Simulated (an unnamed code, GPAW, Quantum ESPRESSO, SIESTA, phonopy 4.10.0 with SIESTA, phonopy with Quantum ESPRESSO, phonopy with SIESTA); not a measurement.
# Ruthenium (P6_3/mmc): bases and programs for finite displacements, part 2 of 2

Aim: the phonons of Ruthenium (P6_3/mmc) from the forces of several programs and bases.

Quantum ESPRESSO 7.5; DFT LDA, scalar-relativistic, plane waves, JTH PAW pseudopotentials (first level; the others are named where they enter).

So far. Step 5 (From forces to phonons, Quantum ESPRESSO LDA (own cell)): The lowest mode on the 2×2×2 mesh, acoustic ones at Γ apart, lies at 144 cm⁻¹. Step 9 (Displaced cells, SIESTA LDA DZP (own cell)): The largest force component is 0.28 eV/Å.

**10. From forces to phonons, SIESTA LDA DZP (own cell)**

The input, phonons.py:

```python
import numpy as np
import phonopy

ph = phonopy.load('phonopy_disp.yaml', produce_fc=False, is_nac=False)
f = np.load('forces.npy')
ph.forces = f - f.mean(axis=1, keepdims=True)
ph.produce_force_constants()
ph.symmetrize_force_constants()
ph.run_mesh([2, 2, 2], is_gamma_center=True)
for q, w, x in zip(ph.mesh.qpoints, ph.mesh.weights, ph.mesh.frequencies):
    print('q', np.round(q, 4), 'weight', w, 'THz', np.round(x, 3))
ph.run_mesh([15, 15, 15], is_gamma_center=True)
ph.run_thermal_properties(temperatures=[100, 300], cutoff_frequency=0.05)
for t, F, S, C in zip(*ph.thermal_properties.thermal_properties):
    print(f'T {t:.0f} K  F {F:.3f} kJ/mol  S {S:.3f} J/K/mol  Cv {C:.3f} J/K/mol')
```

On the command line:

```console
$ python phonons.py
```

Worked out from the results:

* highest optical zone-centre mode (no LO-TO term): 291.3 cm⁻¹
* lowest optical zone-centre mode: 202.2 cm⁻¹
* lowest mode on the q mesh (acoustic ones at the zone centre apart): 141.5 cm⁻¹

No LO-TO term; unit eigenvectors of the mass-weighted matrix. Modes at Γ:

```csv
mode,frequency (cm⁻¹)
1,0.0
2,0.0
3,0.0
4,202.2
5,202.2
6,291.3
```

Displacements in mode 4 (202.2 cm⁻¹), the largest set to 1:
```
Ru1  0.26  1.00  0.00
Ru2 -0.26 -1.00  0.00
```

Displacements in mode 6 (291.3 cm⁻¹), the largest set to 1:
```
Ru1  0.00  0.00 -1.00
Ru2  0.00  0.00  1.00
```

Frequencies (cm⁻¹) at each irreducible wavevector; negative means imaginary. Frequencies by wavevector:

```csv
q (fractions),star,mode 1,mode 2,mode 3,mode 4,mode 5,mode 6
0 0 0,1,0,0,0,202.2,202.2,291.3
-0.5 0 0,3,143.9,184.3,203.9,226.9,240.5,252.5
0 0 -0.5,1,141.5,141.5,141.5,141.5,231.4,231.4
-0.5 0 -0.5,3,171.9,171.9,192.5,192.5,286.7,286.7
```

Phonopy, no LO-TO term. The phonon branches at the labelled points (cm⁻¹):

```csv
point,branch 1,branch 2,branch 3,branch 4,branch 5,branch 6
Γ,0,0,0,202,202,291
halfway,101,114,162,215,234,259
M,144,184,204,227,240,252
halfway,167,185,202,230,235,253
K,193,193,195,228,228,256
halfway,122,128,174,224,237,250
Γ,0,0,0,202,202,291
halfway,76,76,134,186,186,279
A,142,142,142,142,231,231
halfway,167,167,169,169,254,254
L,172,172,192,192,287,287
halfway,160,160,215,215,283,283
H,155,155,232,232,279,279
halfway,161,161,186,186,260,260
A,142,142,142,142,231,231
jump to L,172,172,192,192,287,287
halfway,160,173,187,218,266,274
M,144,184,204,227,240,252
jump to H,155,155,232,232,279,279
halfway,168,168,208,250,260,260
K,193,193,195,228,228,256
```

The highest mode goes from 267 cm⁻¹ in the first level to 291 cm⁻¹, in a cell 1.2 % larger.

**11. Side by side: Quantum ESPRESSO LDA JTH PAW 40 (own cell) and SIESTA LDA DZP (own cell)**

Modes are matched by rank at each shared wavevector, so modes of unlike symmetry can be paired where their order differs.

Numbers from this step:

* root-mean-square difference: 12.93 cm⁻¹
* largest difference: 27.57 cm⁻¹
* root-mean-square difference on the path: 12.8 cm⁻¹
* largest difference on the path: 27.6 cm⁻¹

The 12 of 21 modes that differ most. Frequencies side by side:

```csv
q (reciprocal lattice),mode,Quantum ESPRESSO LDA JTH PAW 40 (own cell) (cm⁻¹),SIESTA LDA DZP (own cell) (cm⁻¹)
0 0 0,6,267.1,291.3
-0.5 0 0,2,182,184.3
-0.5 0 0,3,187.7,203.9
-0.5 0 0,4,218.4,226.9
-0.5 0 0,5,220.8,240.5
-0.5 0 0,6,224.9,252.5
0 0 -0.5,5,222.9,231.4
0 0 -0.5,6,222.9,231.4
-0.5 0 -0.5,1,166.5,171.9
-0.5 0 -0.5,2,166.5,171.9
-0.5 0 -0.5,5,262.2,286.7
-0.5 0 -0.5,6,262.2,286.7
```

Lines: Quantum ESPRESSO LDA JTH PAW 40 (own cell). Phonon branches along the path, in cm⁻¹:

```csv
point,branch 1,branch 2,branch 3,branch 4,branch 5,branch 6
Γ,0,0,0,204,204,267
halfway,101,114,143,213,222,238
M,144,182,188,218,221,225
halfway,161,181,188,215,217,232
K,182,184,184,211,211,237
halfway,118,128,156,218,224,230
Γ,0,0,0,204,204,267
halfway,78,78,132,188,188,261
A,144,144,144,144,223,223
halfway,162,162,169,169,239,239
L,166,166,190,190,262,262
halfway,159,159,205,205,260,260
H,155,155,216,216,259,259
halfway,160,160,180,180,243,243
A,144,144,144,144,223,223
L,166,166,190,190,262,262
halfway,160,170,175,213,244,247
M,144,182,188,218,221,225
H,155,155,216,216,259,259
halfway,164,164,194,232,241,241
K,182,184,184,211,211,237
```

The same for SIESTA LDA DZP (own cell):

```csv
point,branch 1,branch 2,branch 3,branch 4,branch 5,branch 6
Γ,0,0,0,202,202,291
M,144,184,204,227,240,252
K,193,193,195,228,228,256
Γ,0,0,0,202,202,291
A,142,142,142,142,231,231
L,172,172,192,192,287,287
H,155,155,232,232,279,279
A,142,142,142,142,231,231
L,172,172,192,192,287,287
M,144,184,204,227,240,252
H,155,155,232,232,279,279
K,193,193,195,228,228,256
```

Differences on the mesh leave out the acoustic modes at Γ and count each listed wavevector once.

The largest difference on the solved modes is 27.6 cm⁻¹, 10 % of the first level's highest frequency, between 225 and 252 cm⁻¹ as paired by rank.

**12. All levels side by side**

Results are set side by side.

No LO-TO term in any row. Ladder, by row:

```csv
level,volume (Å³/atom),highest (cm⁻¹),mean of the real modes (cm⁻¹),"deepest imaginary point, path included (cm⁻¹; 0: none)",zero-point energy (eV/cell),supercell
Quantum ESPRESSO LDA JTH PAW 40 (own cell),13.08,267.1,190.8,0,0.07096,2x2x2
SIESTA LDA DZP (own cell),13.24,291.3,200.5,0,0.07458,2x2x2
```

The highest mode spans 267.1 to 291.3 cm⁻¹ over the rows.

**13. Results**

```
space group after relaxation                                                     : P6_3/mmc
highest optical zone-centre mode (no LO-TO term) (first level)                   : 267.1 cm⁻¹
lowest mode on the q mesh (acoustic ones at the zone centre apart) (first level) : 143.7 cm⁻¹
highest frequency, Quantum ESPRESSO LDA JTH PAW 40 (own cell)                    : 267.1 cm⁻¹
highest frequency, SIESTA LDA DZP (own cell)                                     : 291.3 cm⁻¹
```

What this shows: Each in its own relaxed cell, SIESTA LDA DZP misses Quantum ESPRESSO LDA JTH PAW 40 by 4.8 % of its highest frequency (root mean square). With Quantum ESPRESSO LDA, Ruthenium is stable on the wavevectors solved, and its spectrum reaches 267 cm⁻¹. Where modes are paired by rank, a crossing of modes can hide larger changes than these shares show. No phonons were obtained from GPAW LDA. These are harmonic frequencies at zero temperature: anharmonic shifts and linewidths and thermal expansion are left out. In a metal the frequencies hang on the k mesh and the smearing, most of all near Kohn anomalies. The unnamed code's run uses PAW files made for PBE under another functional. The q mesh stands for a supercell only 5.3 Å across, so branches between the solved wavevectors are rough. The electrons are smeared by 0.1 eV in the forces, which acts like an electron temperature; in a metal or semimetal, modes can move by several per cent with it and with the k mesh.

Simulated data, not a measurement (program: phonopy 4.10.0 with SIESTA).

Measured cost (LDA, Ru), on shared hosts:

| program | run | atoms | k-mesh | cutoff | basis | supercell | hardware | wall time |
| --- | --- | --- | --- | --- | --- | --- | --- | --- |
| unnamed code | SCF | 2 | 9×9×4 | 420 eV | – | – | 4 threads of Arm Neoverse V1 | 1 s |

[Host names and launcher messages were left out of these logs when they were recorded.]

[Logs are printed without paths, hosts, clocks, repeated set-up lines and the standing remarks that a program may print on its own settings, such as how far it seeks lower states.]

[Hosts, paths, dates, database ids (printed as entryN), source tags and the programs' standing remarks are cut or masked in the printed files.]
